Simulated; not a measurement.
# AlH3 (Fd-3m): Al_H, q = 0, part 2 of 2

How does the lattice of AlH3 (Fd-3m) respond to Al_H at charge 0, and which states lie at the filling edge? The model is a cell of 128 host atoms with 1 H taken out and 1 Al put in.

Plane-wave PAW DFT, LDA; relaxation and single points of a defect supercell.

So far: The structure; Relaxing the atoms, LDA.

### Step 3. Single point on the relaxed structure

Level of this step: plane-wave PAW DFT, LDA; single point of a neutral defect supercell on the structure relaxed with LDA.

This run also reports how far each state near the gap is spread.

File q0.point/input.yaml:

```yaml
crystal:
  checkpoint: "../q0.relax_smeared.run"
  host: checkpoint
basis:
  ecutwfc: 420
  xc_grid: 2
hamiltonian:
  xc: lda
kpoints:
  mp_grid: { grid: [1, 1, 1] }
scf:
  occupations: { method: fermi_dirac, width: 0.01 }
  max_iter: 60
output:
  forces: true
  eigenvalues: true
  charged_corrections:
    epsilon: 3.71
    static_epsilon: 7.72
    defect_position: [0.347455, 0.347455, 0.652545]
  eigenstates: { localisation: true }
  populations: true
  band_densities: [{ bands: [v1, v1] }, { bands: [c1, c1] }]
  write_density: true
  write_potential: true
  volumetric_format: npy
checkpoint:
  write: "../q0.point.run"
  compress: false
  write_wavefunctions: false
  write_every: 100000
```

Command:

```bash
$ dft run input.yaml --threads 4 --pin off --max-ram 6594MiB --backend cpu --events-out ev --progress --plain --runs-dir out
```

Numbers of over 12 decimals in the logs are rounded to 6 here.

The program printed:

```text
[...]
crystal.checkpoint: the structure is that of <dir>, a `relax` run, at its step 15: its result, under lda at a charge of 0 e; 128 atoms read, 0 with a starting moment; no density is read with it (checkpoint.read); crystal.structure_sha256 for this input is
[...]
Crystal: 128 atoms, lattice volume = 1433.417 Å³
Basis set: ecut = 420 eV, 27941 PW (Γ), exchange–correlation on 180×180×180 points (8 copies of the dense FFT grid, shifted against one another)
Bands: 225, of which v1, the nominal top of the filled ones, is band 97 counted from 1 (96 counted from 0)
Symmetry: 1 space group operations
[...]
k-points: 1
[...]
SCF iter   1: F=—  HF=-18406.960069 eV  |F-HF|=—  |Δ(HF+E_count)|=         —  Δρ=1.17e-2  dr2=1.61e0  ethr=1.77e-3  ⟨swp⟩=6.0  Hψ=1131  notcnv=0  defer=88
[...]
SCF iter   8: F=-18406.394229 eV  HF=-18406.394229 eV  |F-HF|=5.82e-10  |Δ(HF+E_count)|=   1.46e-8  Δρ=6.61e-7  dr2=8.35e-9  ethr=5.15e-11  ⟨swp⟩=27.0  Hψ=2343  notcnv=0
SCF 1 converged in 8 iterations: F = -18406.394229 eV  dr2 = 8.35e-9
[...]
SCF converged after 8 iterations
Free energy (F): -18406.394229 eV
[...]
Internal energy: -18406.394229 eV  (E = F + TS)
E sigma→0 (E₀):  -18406.394229 eV
Fermi energy:    1.760550 eV
[...]
--- Forces (eV/Å), atoms counted from 1 ---
  atom   1  Al     0.00163583     0.00296545     0.00310472
  atom   2  Al     0.00438273     0.00238453     0.00113207
  [... 10 atoms left out ...]
  atom  13  H     -0.00158270     0.00114727     0.00368040
  [... 1 atom left out ...]
  atom  15  H     -0.00041456    -0.00257277     0.00143200
  [... 3 atoms left out ...]
  atom  19  Al     0.00620345     0.00364476    -0.00638125
  atom  20  Al    -0.00791995    -0.00681528     0.00671998
  [... 1 atom left out ...]
  atom  22  Al     0.00185186     0.00588984    -0.01090272
  atom  23  H     -0.00114143     0.00031863     0.00371913
  atom  24  H      0.00595810    -0.00124837     0.00745871
  atom  25  H      0.00014182     0.00008901     0.00175484
  [... 4 atoms left out ...]
  atom  30  H     -0.00002136     0.00031213     0.00125822
  [... 1 atom left out ...]
  atom  32  H      0.00032859     0.00377092    -0.00112619
  [... 96 atoms left out ...]
  max |Σ_I F_I| component: 2.77e-5 eV/Å
--- Band table (eV) ---
[...]
--- Löwdin populations: 128 sites ---
  site symbol       q [e]
     0     Al      2.3370
     1     Al      2.3370
  [... 10 atoms left out ...]
    12      H      1.1831
  [... 1 atom left out ...]
    14      H      1.1830
  [... 3 atoms left out ...]
    18     Al      2.5550
    19     Al      2.5198
  [... 1 atom left out ...]
    21     Al      2.8185
    22      H      1.1817
    23      H      1.1694
    24      H      1.1817
  [... 4 atoms left out ...]
    29      H      1.1570
  [... 1 atom left out ...]
    31      H      1.1571
  [... 96 atoms left out ...]
  spilling = 0.013359 (of n_electrons = 194.000000)
--- Band densities, each state counted as filled ---
  window                                       electrons  max residual (eV)  cut levels
  bands: [v1, v1]                               2.000000             1.4e-9           0
  bands: [c1, c1]                               2.000000             1.3e-4           0
```

It took 12 s on 4 threads of Arm Neoverse V2, shared host; peak memory 1.3 GiB.

From eigenstates.tsv, first k-point; energies on the run's zero. The participation number counts the atoms that a state is spread over, of 128; bands count from 0.

```
spin  band  energy (eV)  occupation  participation  largest share on  share
both    91       -1.277        2.00           41.9                H6   0.09
both    92       -1.263        2.00           48.6               H12   0.06
both    93       -0.552        2.00           21.3              Al22   0.18
both    94        0.026        2.00           74.2              H103   0.02
both    95        0.199        2.00           21.8              Al22   0.19
both    96        0.821        2.00           12.1              Al22   0.21
both    97        2.700        0.00           62.3              Al22   0.04
both    98        2.793        0.00           76.1              Al22   0.05
both    99        2.841        0.00           74.4              Al19   0.05
both   100        2.889        0.00           70.6             Al100   0.03
both   101        2.898        0.00           78.3              Al83   0.03
```

Under LDA at the zone centre alone, the highest filled state is spread over 12 of 128 atoms, and the lowest empty one, 1.88 eV above it, is spread over 62 of 128 atoms.

Löwdin populations of the atoms near the centre, and their excess over far atoms of the same element, which can also hold differences between inequivalent host sites (the log counts sites from 0):

```csv
atom,distance from the centre (Å),electrons,excess
Al19,1.52,2.555,0.215
Al22,1.59,2.819,0.478
Al20,1.66,2.520,0.179
H32,2.13,1.157,-0.036
H30,2.14,1.157,-0.036
H13,2.27,1.183,-0.010
H15,2.27,1.183,-0.010
H25,2.52,1.182,-0.012
```

Smooth density of the highest filled band in the ac plane at fractional y = 0.349, through the centre, with atoms of Al and H within 0.45 Å of it.

Values in Å⁻³, 13 rows by 16 columns, each cell a mean:
```
0.00 0.01 0.00 0.00 0.00 0.00 0.00 0.00 0.00 0.00 0.00 0.00 0.00 0.00 0.00 0.00
0.00 0.03 0.03 0.00 0.00 0.00 0.00 0.00 0.00 0.00 0.01 0.00 0.00 0.00 0.00 0.00
0.00 0.01 0.01 0.01 0.02 0.02 0.00 0.00 0.00 0.00 0.00 0.00 0.00 0.00 0.00 0.00
0.00 0.02 0.01 0.02 0.10 0.10 0.02 0.01 0.01 0.00 0.01 0.00 0.00 0.00 0.00 0.00
0.00 0.01 0.03 0.01 0.07 0.11 0.05 0.01 0.02 0.01 0.01 0.01 0.00 0.00 0.00 0.00
0.00 0.00 0.00 0.00 0.01 0.03 0.02 0.00 0.02 0.01 0.00 0.00 0.00 0.00 0.00 0.00
0.00 0.00 0.00 0.00 0.00 0.00 0.00 0.00 0.01 0.01 0.00 0.00 0.00 0.00 0.00 0.00
0.00 0.00 0.00 0.00 0.00 0.00 0.00 0.00 0.00 0.00 0.00 0.00 0.00 0.00 0.00 0.00
0.00 0.00 0.00 0.00 0.00 0.00 0.00 0.00 0.00 0.00 0.00 0.00 0.00 0.00 0.00 0.00
0.00 0.00 0.00 0.00 0.00 0.00 0.00 0.00 0.00 0.00 0.00 0.00 0.00 0.00 0.00 0.00
0.00 0.00 0.00 0.00 0.00 0.00 0.00 0.00 0.00 0.00 0.00 0.00 0.00 0.00 0.00 0.00
0.00 0.00 0.00 0.00 0.00 0.00 0.00 0.00 0.00 0.00 0.00 0.00 0.00 0.00 0.00 0.00
0.00 0.00 0.00 0.00 0.00 0.00 0.00 0.00 0.00 0.00 0.00 0.00 0.00 0.00 0.00 0.00
```
Columns run along a (12.7 Å), rows up along c (12.7 Å). Atoms in or near the plane, at fractional coordinates: Al at (0.06, 0.31), Al at (0.31, 0.06), Al at (0.31, 0.32), H at (0.35, 0.15), H at (0.15, 0.15), H at (0.15, 0.35), Al at (0.06, 0.82), Al at (0.31, 0.58), H at (0.15, 0.66), H at (0.14, 0.86), Al at (0.56, 0.32), Al at (0.81, 0.07), Al at (0.81, 0.31), H at (0.85, 0.15) and more.

Smooth density of the lowest empty band in the ac plane at fractional y = 0.349, through the centre, with atoms of Al and H within 0.45 Å of it.

Values in units of 1e-2 Å⁻³, 13 rows by 16 columns, each cell a mean:
```
0.0 0.0 0.1 0.1 0.3 0.8 0.9 0.2 0.0 0.0 0.0 0.0 0.0 0.0 0.0 0.0
0.0 0.0 0.1 0.2 0.2 0.1 0.2 0.8 0.8 0.3 0.1 0.3 0.2 0.1 0.0 0.0
0.0 0.0 0.0 0.1 0.1 0.3 0.2 0.5 0.5 0.3 0.1 0.3 0.3 0.1 0.1 0.0
0.0 0.0 0.0 0.1 0.4 1.1 1.4 0.6 0.1 0.0 0.0 0.1 0.2 0.2 0.1 0.0
0.0 0.0 0.0 0.0 0.0 0.2 0.4 0.6 0.3 0.1 0.1 0.0 0.0 0.0 0.0 0.0
0.0 0.0 0.0 0.0 0.0 0.6 1.1 0.7 0.2 0.0 0.0 0.0 0.1 0.1 0.1 0.0
0.1 0.0 0.0 0.0 0.0 0.1 0.6 0.8 0.6 0.2 0.0 0.0 0.1 0.1 0.1 0.0
0.3 0.4 0.1 0.0 0.1 0.1 0.1 0.1 0.1 0.2 0.1 0.0 0.1 0.0 0.0 0.1
0.2 0.5 0.4 0.3 0.7 0.5 0.2 0.6 0.2 0.1 0.0 0.0 0.1 0.2 0.1 0.0
0.4 0.4 0.1 0.2 1.7 2.9 1.6 0.2 0.5 0.2 0.0 0.0 0.1 0.2 0.1 0.1
0.4 1.0 0.5 0.1 0.4 1.6 1.5 0.3 0.1 0.1 0.0 0.1 0.1 0.1 0.0 0.0
0.1 0.2 0.2 0.6 1.8 2.2 0.5 0.1 0.0 0.0 0.1 0.4 0.3 0.2 0.0 0.0
0.0 0.0 0.0 0.3 1.4 2.7 2.5 0.3 0.0 0.0 0.0 0.2 0.2 0.1 0.1 0.0
```
Columns run along a (12.7 Å), rows up along c (12.7 Å). Atoms in or near the plane, at fractional coordinates: Al at (0.06, 0.31), Al at (0.31, 0.06), Al at (0.31, 0.32), H at (0.35, 0.15), H at (0.15, 0.15), H at (0.15, 0.35), Al at (0.06, 0.82), Al at (0.31, 0.58), H at (0.15, 0.66), H at (0.14, 0.86), Al at (0.56, 0.32), Al at (0.81, 0.07), Al at (0.81, 0.31), H at (0.85, 0.15) and more.

Electrostatic potential energy in the ac plane at fractional y = 0.349, through the centre, with atoms of Al and H within 0.45 Å of it. With pseudopotentials it is smooth inside the atoms' cores, unlike the true potential.

Ten even steps from '0' (-18 eV) to '9' (6 eV), each cell a mean:
```
999999998764346889999999998865457899
899889998888888888899999988888888888
567613776678898876567754776557888875
012420352124788873012430152011478862
021146762010378874023135564022147873
310037886200157776311115887410026887
875457888764467767763236888864457899
998721588788876656788752588885148999
999961165335787534688971046555106999
999998863011267654578998764001368999
999999985112126877778999985012137999
999999998631026888889999998411015899
999999999877667889999999998865346889
899999988888888888889999988888878888
567854775456888875456754776557888876
011430153011478862011330153011478863
022135564022137874022135564022147874
411016887410026887410026887410026887
864346889875457899875457899864357888
998742688884158999998731588884148999
999960056565107999999961165554007999
999998663011468999999998762011468999
999999974022147999999999974022148999
999999997311016899999999987410027899
```
Columns run along a (12.7 Å; values clipped at the 3rd and 97th percentile), rows up along c (12.7 Å). Atoms in or near the plane, at fractional coordinates: Al at (0.06, 0.31), Al at (0.31, 0.06), Al at (0.31, 0.32), H at (0.35, 0.15), H at (0.15, 0.15), H at (0.15, 0.35), Al at (0.06, 0.82), Al at (0.31, 0.58), H at (0.15, 0.66), H at (0.14, 0.86), Al at (0.56, 0.32), Al at (0.81, 0.07), Al at (0.81, 0.31), H at (0.85, 0.15) and more.

From the caveats of place-levels on the LDA run of this state at the zone centre alone, each cut to its opening words:

- charge 0: its only k-point is the zone centre, where a defect's energies can be off by tenths of an eV or more

### Step 4. Summary of results

| Item | Value |
| --- | --- |
| charge | 0 |
| total moment | none, the run has no spin polarisation |
| energy gained in the first finished relaxation of this state as set up | 13.53 eV, from the randomly displaced start |
| largest displacement from the ideal sites | 1.59 Å |
| neighbours of Al22 | H 1.94, H 1.94, Al 2.61, H 2.76, H 2.76, H 2.77, H 2.77, Al 2.81 Å |
| move of Al22 off its site | 1.59 Å |
| highest filled state at the first k-point | spread over 12 of 128 atoms |
| lowest empty state at the first k-point | 1.88 eV above it, spread over 62 of 128 atoms |

At charge 0 the cell relaxes by 13.53 eV from its start (a figure that depends in part on that start) in its first finished relaxation; after the last one (LDA) atoms stand up to 1.59 Å from the ideal sites; at the first k-point the highest filled state is spread over 12 of 128 atoms and the lowest empty one lies 1.88 eV above it. place-levels (LDA) holds charge 0 at 0 μB, and puts (+1/0) at 0.75 eV (no change of the lowest state) and (0/−1) at 2.72 eV above the valence top, with a gap of 2.85 eV. The energy fell by 13.535 eV from the randomly displaced start; against the sites as typed, Al22 ends farthest off, by 1.59 Å, once the mean shift is taken out. Al22 ends 1.59 Å from where it was put, so the defect's name tells the start alone. Fixed occupations did not converge here, and a width of 0.01 eV did. Limits: sampling at the zone centre alone can move energies of charged and open-shell states by tenths of an eV or more in cells of this size; LDA makes the gap too small and tends to spread out bound carriers.

[Logs are printed without paths, hosts, clocks, repeated set-up lines and the standing remarks that a program may print on its own settings, such as how far it seeks lower states.]

[Hosts, paths, dates, database ids (printed as entryN), source tags and the programs' standing remarks are cut or masked in the printed files.]

[A defect's name tells the site on which it was built; relaxed atoms can leave that site.]

[For some hosts the program warned that the k-mesh of the response run may be too coarse for force constants and the static dielectric constant; such warnings are not shown here.]
